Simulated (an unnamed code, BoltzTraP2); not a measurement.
# GaP: gap and masses at several levels of theory

Wanted: gap, extrema and masses of GaP under several levels of theory at one cell.

Method: DFT LDA, scalar-relativistic, plane waves, PAW, in the first sound run; inputs show where later runs differ, in the unnamed code.

## 1. Set-up

The structure is cubic, space group F-43m (No. 216). The conventional cell has a = 5.451 Å, b = 5.451 Å, c = 5.451 Å, α = 90.00°, β = 90.00°, γ = 90.00°. Nearest to Ga lie 4 P at 2.36 Å. Nearest to P lie 4 Ga at 2.36 Å. Farther neighbours are not listed.

## 2. The cell as tabulated

The cell keeps its given size, so that the results do not carry the functional's error in volume. Symmetry or small forces leave the ions in place.

input.yaml

```yaml
crystal:
  lattice:
    - [0.0, 2.72525, 2.72525]
    - [2.72525, 0.0, 2.72525]
    - [2.72525, 2.72525, 0.0]
  atoms:
    - { symbol: Ga, position: [0.0, 0.0, 0.0] }
    - { symbol: P, position: [0.75, 0.75, 0.75] }
kpoints:
  mp_grid: { grid: [8, 8, 8] }
hamiltonian:
  xc: lda
scf:
  occupations: { method: gaussian, width: 0.02 }
output:
  forces: true
  stress: true
  eigenvalues: true
  populations: true
```

The run is started by

```bash
dft run input.yaml --threads 4 --pin off --max-ram 9216MiB --backend cpu --events-out ev --progress --plain --runs-dir out
```

Numbers of over 12 decimals in the logs are rounded to 6 here.

The program printed:

```text
Engine: dft, aarch64-unknown-linux-gnu
Pseudopotentials: kind: paw
Pseudopotential: Ga, paw, valence charge 13, recommended cutoff 420 eV (normal), Ga.paw
Pseudopotential: P, paw, valence charge 5, recommended cutoff 420 eV (normal), P.paw
Functional definition: SPW92
  exchange = slater_x
  correlation = pw_c
Crystal: 2 atoms, lattice volume = 40.481 Å³
Basis set: ecut = 420 eV, 749 PW (Γ)
[...]
k-point 1: bands = [... 5 lower, -5.4762, 5.1631, 6.6069, 6.6069, 9.1204, 10.9795, 10.9795, 11.1779]
  k-point 2: bands = [... 5 lower, -4.9014, 2.9037, 6.1692, 6.1692, 8.8286, 11.4879, 11.4879, 13.0179]
  k-point 28: bands = [... 5 lower, -2.5836, 0.1961, 3.2200, 3.3672, 11.4297, 11.6027, 12.7992, 12.8416]
--- Löwdin populations: 2 sites ---
  site symbol       q [e]
     0     Ga     12.9939
     1      P      4.9563
  spilling = 0.002765 (of n_electrons = 18.000000)
[key lines of the parts left out:]
SCF converged after 6 iterations
Free energy (F): -4433.754006 eV
Fermi energy:    7.586280 eV
P = ⅓ Tr σ = -2.7492 GPa (-27.492 kbar)
```

Elapsed: 0.64 s, on 4 threads of Arm Neoverse V2, shared host; peak memory 0.31 GiB; 2 s of CPU time.

This step gave:

| Quantity | Value |
| --- | --- |
| free energy | -4433.7540 eV |
| pressure | -2.749 GPa |
| energy per atom | -2216.8770 eV |
| volume per atom | 20.24 Å³ |
| VBM k | 0, 0, 0 |
| CBM k | 0, 0.375, 0.375 |
| gap on the ground-state mesh | 1.491 eV |
| direct gap on the ground-state mesh | 1.609 eV |

At this level the gap is 1.49 eV on the k-mesh of the self-consistent run, which can miss the band edges.

## 3. Effective masses

The curvature is taken from levels at small steps around each extremum, in 13 directions and at two step lengths.

input.yaml, the sections that differ from step 2:

```yaml
scf:
  occupations: { method: gaussian, width: 0.01 }
  n_extra_bands: 8
output:
  eigenvalues: true
  eigenstates:
    kpoints:
      - [0.0, 0.42656266, 0.42656266]
      - [0.0, 0.430032556, 0.430032556]
      - [0.003469896, 0.42656266, 0.430032556]
      - [0.003469896, 0.430032556, 0.42656266]
      - [0.002453587, 0.429016247, 0.431469834]
      - [-0.002453587, 0.429016247, 0.42656266]
      - [0.002453587, 0.431469834, 0.429016247]
      - [-0.002453587, 0.42656266, 0.429016247]
      [... 204 more points cut here ...]
checkpoint:
  read: start.run
  write: ck
  compress: false
  write_wavefunctions: false
  write_every: 100000
# crystal, kpoints, hamiltonian: as in step 2
```

The program printed:

```text
[...]
Crystal: 2 atoms, lattice volume = 40.481 Å³
Basis set: ecut = 420 eV, 749 PW (Γ)
Bands: 17, of which v1, the nominal top of the filled ones, is band 9 counted from 1 (8 counted from 0)
Symmetry: 24 space group operations
[...]
k-points: 29 of 512 (time reversal used)
[...]
--- Band table (eV; the first three rows and the last of 29) ---
  k-point 0: bands = [... 5 lower, -5.6783, 6.8411, 6.8411, 6.8411, 8.4498, 10.6273, 10.6273, 10.6273, ... 4 higher]
  k-point 1: bands = [... 5 lower, -5.4762, 5.1631, 6.6069, 6.6069, 9.1204, 10.9795, 10.9795, 11.1779, ... 4 higher]
  k-point 2: bands = [... 5 lower, -4.9014, 2.9037, 6.1692, 6.1692, 8.8286, 11.4878, 11.4878, 13.0179, ... 4 higher]
  k-point 28: bands = [... 5 lower, -2.5836, 0.1961, 3.2200, 3.3672, 11.4297, 11.6027, 12.7992, 12.8415, ... 4 higher]
[key lines of the parts left out:]
SCF converged after 3 iterations
Free energy (F): -4433.754006 eV
Fermi energy:    7.586360 eV
```

The job ended after 2.5 s (4 threads; peak memory 0.32 GiB; 9.1 s of CPU time).

This step gave:

- gap: 1.438 eV
- least direct gap at the extrema: 1.609 eV

Principal masses from central differences at 0.008 and 0.03 1/Å; none where several bands meet, where no mass tensor could be fitted or where the gap at the point is too small for a parabola. Band extrema:

```tsv
band	point	k1	k2	k3	valleys in the zone	degeneracy	E - E_VBM (eV)	direct gap there (eV)	m1 (m_e)	m2 (m_e)	m3 (m_e)	DOS mass of one valley (m_e)	conductivity mass (m_e)	non-parabolicity (1/eV)
conduction	Γ-X 0.85	0	0.4266	0.4266	6	1	1.438	4.056	0.224	0.224	1.06	0.376	0.304	-
conduction	L	0	0	-0.5	4	1	1.5	2.63	0.129	0.129	1.8	0.31	0.186	-
conduction	Γ	0	0	0	1	1	1.609	1.609	0.103	0.103	0.103	0.103	0.103	0.088
valence	Γ	0	0	0	1	3	0	1.609	-	-	-	-	-	-
```

The refined gap is 1.438 eV, 52 meV under the value on the ground-state mesh, which misses an extremum. The valence top is threefold here, which spin–orbit coupling would split.

## 4. Self-consistent run, PBE with spin–orbit coupling

This step: DFT PBE, spin-orbit coupling, plane waves, PAW (unnamed code).

input.yaml, the sections that differ from step 3:

```yaml
hamiltonian:
  xc: pbe
  pseudopotentials: { kind: paw_fr }
scf:
  occupations: { method: gaussian, width: 0.01 }
output:
  forces: true
  stress: true
  eigenvalues: true
  populations: true
  write_density: true
  write_potential: true
  elf: true
  volumetric_format: npy
magnetization:
  noncollinear: true
  spin_orbit: true
# crystal, kpoints: as in step 3
# checkpoint: removed
```

The program printed:

```text
[...]
non-collinear run that drives no moment, with spin-orbit: no starting moment large enough to seed its density (crystal.atoms[].spin), no starting occupations that ask for one, no magnetisation constraint and no magnetic field, so the semilocal B_xc is pinned to zero
Crystal: 2 atoms, lattice volume = 40.481 Å³
[...]
k-point 2: bands = [... 14 lower, 6.3900, 6.3900, 6.4528, 6.4572, 9.2428, 9.2428, 11.7772, 11.7772, ... 4 higher]
  k-point 28: bands = [... 14 lower, 3.5004, 3.5187, 3.6413, 3.6908, 11.7842, 11.7878, 11.9350, 11.9627, ... 4 higher]
--- Löwdin populations: 2 sites ---
  site symbol       q [e]
     0     Ga     12.9497
     1      P      4.9994
  spilling = 0.002827 (of n_electrons = 18.000000)
[key lines of the parts left out:]
SCF converged after 7 iterations
Magnetization: |M| = 0.0000 μB,  M = (+0.0000, +0.0000, +0.0000) μB
Free energy (F): -4539.631832 eV
Fermi energy:    7.920528 eV
P = ⅓ Tr σ = 2.4908 GPa (24.908 kbar)
```

Run time: 2.6 s. Hardware: 4 threads; peak memory 0.47 GiB.

This step gave:

```yaml
free_energy: -4539.6318 eV
pressure: 2.491 GPa
energy_per_atom: -2269.8159 eV
gap_on_the_ground_state_mesh: 1.614 eV
direct_gap_on_the_ground_state_mesh: 1.801 eV
```

For the gap on the ground-state mesh, step 2 gave 1.49 eV; this run, with PBE spin-orbit and smearing width 0.01 eV, gives 1.61 eV.

## 5. Curvature at the band edges, PBE with spin–orbit coupling

input.yaml, the sections that differ from step 4:

```yaml
scf:
  occupations: { method: gaussian, width: 0.01 }
  n_extra_bands: 16
output:
  eigenvalues: true
  eigenstates:
    kpoints:
      - [0.0, 0.425636479, 0.425636479]
      - [0.0, 0.429106375, 0.429106375]
      - [0.003469896, 0.425636479, 0.429106375]
      - [0.003469896, 0.429106375, 0.425636479]
      - [0.002453587, 0.428090066, 0.430543653]
      - [-0.002453587, 0.428090066, 0.425636479]
      - [0.002453587, 0.430543653, 0.428090066]
      - [-0.002453587, 0.425636479, 0.428090066]
      [... 204 more points cut here ...]
checkpoint:
  read: start.run
  write: ck
  compress: false
  write_wavefunctions: false
  write_every: 100000
# crystal, kpoints, hamiltonian, magnetization: as in step 4
```

The program printed:

```text
[...]
k-point 0: bands = [... 14 lower, 7.1134, 7.1134, 7.1134, 7.1134, 8.9144, 8.9144, 10.8583, 10.8583, ... 12 higher]
  k-point 1: bands = [... 14 lower, 6.8259, 6.8259, 6.8835, 6.8871, 9.5367, 9.5367, 11.2555, 11.2555, ... 12 higher]
  k-point 2: bands = [... 14 lower, 6.3900, 6.3900, 6.4528, 6.4572, 9.2428, 9.2428, 11.7772, 11.7772, ... 12 higher]
  k-point 28: bands = [... 14 lower, 3.5004, 3.5187, 3.6413, 3.6909, 11.7843, 11.7879, 11.9350, 11.9628, ... 12 higher]
[key lines of the parts left out:]
SCF converged after 3 iterations
Magnetization: |M| = 0.0000 μB,  M = (+0.0000, +0.0000, +0.0000) μB
Free energy (F): -4539.631826 eV
Fermi energy:    7.920579 eV
```

Wall time 12 s (4 threads); peak memory 0.55 GiB; 49 s of CPU time.

Numbers from this step:

* gap: 1.564 eV
* valence splittings: 0.0844 eV below the top, at the valence-band maximum
* split-off energy at Γ: 0.0844 eV
* least direct gap at the extrema: 1.801 eV

Principal masses from central differences at 0.008 and 0.03 1/Å; none where several bands meet, where no mass tensor could be fitted or where the gap at the point is too small for a parabola. Band extrema:

```tsv
band	point	k1	k2	k3	valleys in the zone	degeneracy	E - E_VBM (eV)	direct gap there (eV)	m1 (m_e)	m2 (m_e)	m3 (m_e)	DOS mass of one valley (m_e)	conductivity mass (m_e)	non-parabolicity (1/eV)
conduction	Γ-X 0.85	0	0.4256	0.4256	6	2	1.564	4.171	0.229	0.229	1.05	0.381	0.31	-
conduction	L	0	0	-0.5	4	2	1.646	2.758	0.136	0.136	1.81	0.322	0.196	-
conduction	Γ	0	0	0	1	2	1.801	1.801	0.116	0.116	0.116	0.116	0.116	-
valence	Γ	0	0	0	1	4	0	1.801	-	-	-	-	-	-
```

The gap goes from 1.44 eV at the first level to 1.56 eV.

## 6. Ground state, BLYP

This step: DFT BLYP, scalar-relativistic, plane waves, PAW (unnamed code).

input.yaml, the sections that differ from step 5:

```yaml
hamiltonian:
  xc: blyp
scf:
  occupations: { method: gaussian, width: 0.01 }
output:
  forces: true
  stress: true
  eigenvalues: true
  populations: true
# crystal, kpoints: as in step 5
# magnetization: removed
# checkpoint: removed
```

The program printed:

```text
[...]
Crystal: 2 atoms, lattice volume = 40.481 Å³
Basis set: ecut = 420 eV, 749 PW (Γ), exchange–correlation on 54×54×54 points (8 copies of the dense FFT grid, shifted against one another)
Bands: 13, of which v1, the nominal top of the filled ones, is band 9 counted from 1 (8 counted from 0)
Symmetry: 24 space group operations
[...]
k-points: 29 of 512 (time reversal used)
[...]
k-point 1: bands = [... 5 lower, -4.7869, 5.8489, 7.2611, 7.2611, 9.8694, 11.7617, 11.7617, 11.9872]
  k-point 2: bands = [... 5 lower, -4.2206, 3.6183, 6.8332, 6.8332, 9.6232, 12.2744, 12.2744, 13.8531]
  k-point 28: bands = [... 5 lower, -1.9731, 0.9114, 3.9957, 4.1465, 12.3138, 12.3347, 13.6358, 13.7751]
--- Löwdin populations: 2 sites ---
  site symbol       q [e]
     0     Ga     12.9415
     1      P      5.0043
  spilling = 0.003009 (of n_electrons = 18.000000)
[key lines of the parts left out:]
SCF converged after 6 iterations
Free energy (F): -4553.429254 eV
Fermi energy:    8.319559 eV
P = ⅓ Tr σ = 6.2603 GPa (62.603 kbar)
```

Run time: 0.67 s. Hardware: 4 threads; peak memory 0.32 GiB.

Numbers from this step:

| Quantity | Value |
| --- | --- |
| free energy | -4553.4293 eV |
| pressure | 6.260 GPa |
| energy per atom | -2276.7146 eV |
| CBM k | 0, 0, -0.5 |
| gap on the ground-state mesh | 1.665 eV |
| direct gap on the ground-state mesh | 1.708 eV |

Against step 2 (now BLYP and smearing width 0.01 eV), the gap on the ground-state mesh goes from 1.49 to 1.67 eV and the direct gap on the ground-state mesh goes from 1.61 eV to 1.71 eV.

## 7. Effective masses, BLYP

input.yaml, the sections that differ from step 6:

```yaml
scf:
  occupations: { method: gaussian, width: 0.01 }
  n_extra_bands: 8
output:
  eigenvalues: true
  eigenstates:
    kpoints:
      - [0.0, 0.0, -0.5]
      - [0.0, 0.003469896, -0.496530104]
      - [0.003469896, 0.0, -0.496530104]
      - [0.003469896, 0.003469896, -0.5]
      - [0.002453587, 0.002453587, -0.495092826]
      - [-0.002453587, 0.002453587, -0.5]
      - [0.002453587, 0.004907174, -0.497546413]
      - [-0.002453587, 0.0, -0.497546413]
      [... 204 more points cut here ...]
checkpoint:
  read: start.run
  write: ck
  compress: false
  write_wavefunctions: false
  write_every: 100000
# crystal, kpoints, hamiltonian: as in step 6
```

The program printed:

```text
[...]
Crystal: 2 atoms, lattice volume = 40.481 Å³
Basis set: ecut = 420 eV, 749 PW (Γ), exchange–correlation on 54×54×54 points (8 copies of the dense FFT grid, shifted against one another)
Bands: 17, of which v1, the nominal top of the filled ones, is band 9 counted from 1 (8 counted from 0)
Symmetry: 24 space group operations
[...]
k-points: 29 of 512 (time reversal used)
[...]
--- Band table (eV; the first three rows and the last of 29) ---
  k-point 0: bands = [... 5 lower, -4.9869, 7.4868, 7.4868, 7.4868, 9.1953, 11.4177, 11.4177, 11.4177, ... 4 higher]
  k-point 1: bands = [... 5 lower, -4.7870, 5.8488, 7.2610, 7.2610, 9.8694, 11.7616, 11.7616, 11.9871, ... 4 higher]
  k-point 2: bands = [... 5 lower, -4.2207, 3.6182, 6.8332, 6.8332, 9.6231, 12.2743, 12.2743, 13.8531, ... 4 higher]
  k-point 28: bands = [... 5 lower, -1.9732, 0.9113, 3.9956, 4.1464, 12.3137, 12.3346, 13.6358, 13.7751, ... 4 higher]
[key lines of the parts left out:]
SCF converged after 3 iterations
Free energy (F): -4553.429254 eV
Fermi energy:    8.319492 eV
```

The job ended after 2.5 s (4 threads; peak memory 0.33 GiB; 9.2 s of CPU time).

This step gave:

* gap: 1.665 eV
* least direct gap at the extrema: 1.708 eV

Principal masses from central differences at 0.008 and 0.03 1/Å; none where several bands meet, where no mass tensor could be fitted or where the gap at the point is too small for a parabola. Band extrema:

```tsv
band	point	k1	k2	k3	valleys in the zone	degeneracy	E - E_VBM (eV)	direct gap there (eV)	m1 (m_e)	m2 (m_e)	m3 (m_e)	DOS mass of one valley (m_e)	conductivity mass (m_e)	non-parabolicity (1/eV)
conduction	L	0	0	-0.5	4	1	1.665	2.772	0.137	0.137	1.83	0.325	0.198	-
conduction	Γ	0	0	0	1	1	1.708	1.708	0.11	0.11	0.11	0.11	0.11	0.046
conduction	Γ-X 0.84	0	0.4191	0.4191	6	1	1.727	4.259	0.235	0.235	0.995	0.38	0.315	-
valence	Γ	0	0	0	1	3	0	1.708	-	-	-	-	-	-
```

The gap goes from 1.44 eV at the first level to 1.67 eV.

## 8. Self-consistent run, r2SCAN

The same cell under r2SCAN, with the cutoff that its files recommend.

This step: DFT r2SCAN, scalar-relativistic, plane waves, PAW (unnamed code).

input.yaml, the sections that differ from step 7:

```yaml
hamiltonian:
  xc: r2scan
scf:
  occupations: { method: gaussian, width: 0.01 }
output:
  forces: true
  stress: true
  eigenvalues: true
  populations: true
# crystal, kpoints: as in step 7
# checkpoint: removed
```

The program printed:

```text
[...]
Crystal: 2 atoms, lattice volume = 40.481 Å³
Basis set: ecut = 500 eV, 965 PW (Γ), exchange–correlation on 120×120×120 points (64 copies of the dense FFT grid, shifted against one another)
Bands: 13, of which v1, the nominal top of the filled ones, is band 9 counted from 1 (8 counted from 0)
Symmetry: 24 space group operations
[...]
k-point 1: bands = [... 5 lower, -5.9123, 5.2757, 6.6608, 6.6608, 9.7932, 11.4390, 11.4390, 11.7588]
  k-point 2: bands = [... 5 lower, -5.3099, 2.9327, 6.2079, 6.2079, 9.4449, 11.9688, 11.9688, 13.7895]
  k-point 28: bands = [... 5 lower, -2.9343, 0.1609, 3.1873, 3.3571, 11.9328, 12.1950, 13.4412, 13.4837]
--- Löwdin populations: 2 sites ---
  site symbol       q [e]
     0     Ga     12.9273
     1      P      5.0187
  spilling = 0.003002 (of n_electrons = 18.000000)
[key lines of the parts left out:]
SCF converged after 6 iterations
Free energy (F): -4550.482855 eV
Fermi energy:    7.847029 eV
P = ⅓ Tr σ = 0.0430 GPa (0.430 kbar)
```

It took 1.2 s on 4 threads; peak memory 0.44 GiB; 4.2 s of CPU time.

Numbers from this step:

```
free energy                         : -4550.4829 eV
pressure                            : 0.04302 GPa
energy per atom                     : -2275.2414 eV
CBM k                               : 0, 0.375, 0.375
gap on the ground-state mesh        : 1.894 eV
direct gap on the ground-state mesh : 2.365 eV
```

Against step 6 (now r2SCAN and cutoff 500 eV), the gap on the ground-state mesh goes from 1.67 to 1.89 eV, the pressure goes from 6.26 GPa to 0.0430 GPa and the direct gap on the ground-state mesh goes from 1.71 eV to 2.37 eV.

## 9. Curvature at the band edges, r2SCAN

input.yaml, the sections that differ from step 8:

```yaml
scf:
  occupations: { method: gaussian, width: 0.01 }
  n_extra_bands: 8
output:
  eigenvalues: true
  eigenstates:
    kpoints:
      - [0.0, 0.425140569, 0.425140569]
      - [0.0, 0.428610465, 0.428610465]
      - [0.003469896, 0.425140569, 0.428610465]
      - [0.003469896, 0.428610465, 0.425140569]
      - [0.002453587, 0.427594156, 0.430047743]
      - [-0.002453587, 0.427594156, 0.425140569]
      - [0.002453587, 0.430047743, 0.427594156]
      - [-0.002453587, 0.425140569, 0.427594156]
      [... 204 more points cut here ...]
checkpoint:
  read: start.run
  write: ck
  compress: false
  write_wavefunctions: false
  write_every: 100000
# crystal, kpoints, hamiltonian: as in step 8
```

The program printed:

```text
[...]
Crystal: 2 atoms, lattice volume = 40.481 Å³
Basis set: ecut = 500 eV, 965 PW (Γ), exchange–correlation on 120×120×120 points (64 copies of the dense FFT grid, shifted against one another)
Bands: 17, of which v1, the nominal top of the filled ones, is band 9 counted from 1 (8 counted from 0)
Symmetry: 24 space group operations
[...]
k-points: 29 of 512 (time reversal used)
[...]
--- Band table (eV; the first three rows and the last of 29) ---
  k-point 0: bands = [... 5 lower, -6.1261, 6.8997, 6.8997, 6.8997, 9.2650, 11.0727, 11.0727, 11.0727, ... 4 higher]
  k-point 1: bands = [... 5 lower, -5.9124, 5.2755, 6.6607, 6.6607, 9.7931, 11.4390, 11.4390, 11.7587, ... 4 higher]
  k-point 2: bands = [... 5 lower, -5.3100, 2.9326, 6.2078, 6.2078, 9.4448, 11.9688, 11.9688, 13.7894, ... 4 higher]
  k-point 28: bands = [... 5 lower, -2.9345, 0.1608, 3.1872, 3.3570, 11.9327, 12.1949, 13.4411, 13.4836, ... 4 higher]
[key lines of the parts left out:]
SCF converged after 3 iterations
Free energy (F): -4550.482855 eV
Fermi energy:    7.846923 eV
```

Run time: 4.2 s. Hardware: 4 threads; peak memory 0.42 GiB; 16 s of CPU time.

This step gave:

```yaml
gap: 1.843 eV
least_direct_gap_at_the_extrema: 2.365 eV
```

Principal masses from central differences at 0.008 and 0.03 1/Å; none where several bands meet, where no mass tensor could be fitted or where the gap at the point is too small for a parabola. Band extrema:

```tsv
band	point	k1	k2	k3	valleys in the zone	degeneracy	E - E_VBM (eV)	direct gap there (eV)	m1 (m_e)	m2 (m_e)	m3 (m_e)	DOS mass of one valley (m_e)	conductivity mass (m_e)	non-parabolicity (1/eV)
conduction	Γ-X 0.85	0	0.4251	0.4251	6	1	1.843	4.548	0.225	0.225	1.02	0.373	0.304	-
conduction	L	0	0	-0.5	4	1	2.043	3.214	0.14	0.14	1.75	0.324	0.201	-
conduction	Γ	0	0	0	1	1	2.365	2.365	0.132	0.132	0.132	0.132	0.132	-
valence	Γ	0	0	0	1	3	0	2.365	-	-	-	-	-	-
```

The gap goes from 1.44 eV at the first level to 1.84 eV.

(Part 1 of 2 ends here.)

[Launcher and loader lines and one remark on files are left out of these logs.]

[Logs are printed without paths, hosts, clocks, repeated set-up lines and the standing remarks that a program may print on its own settings, such as how far it seeks lower states.]

[Hosts, paths, dates, database ids (printed as entryN), source tags and the programs' standing remarks are cut or masked in the printed files.]
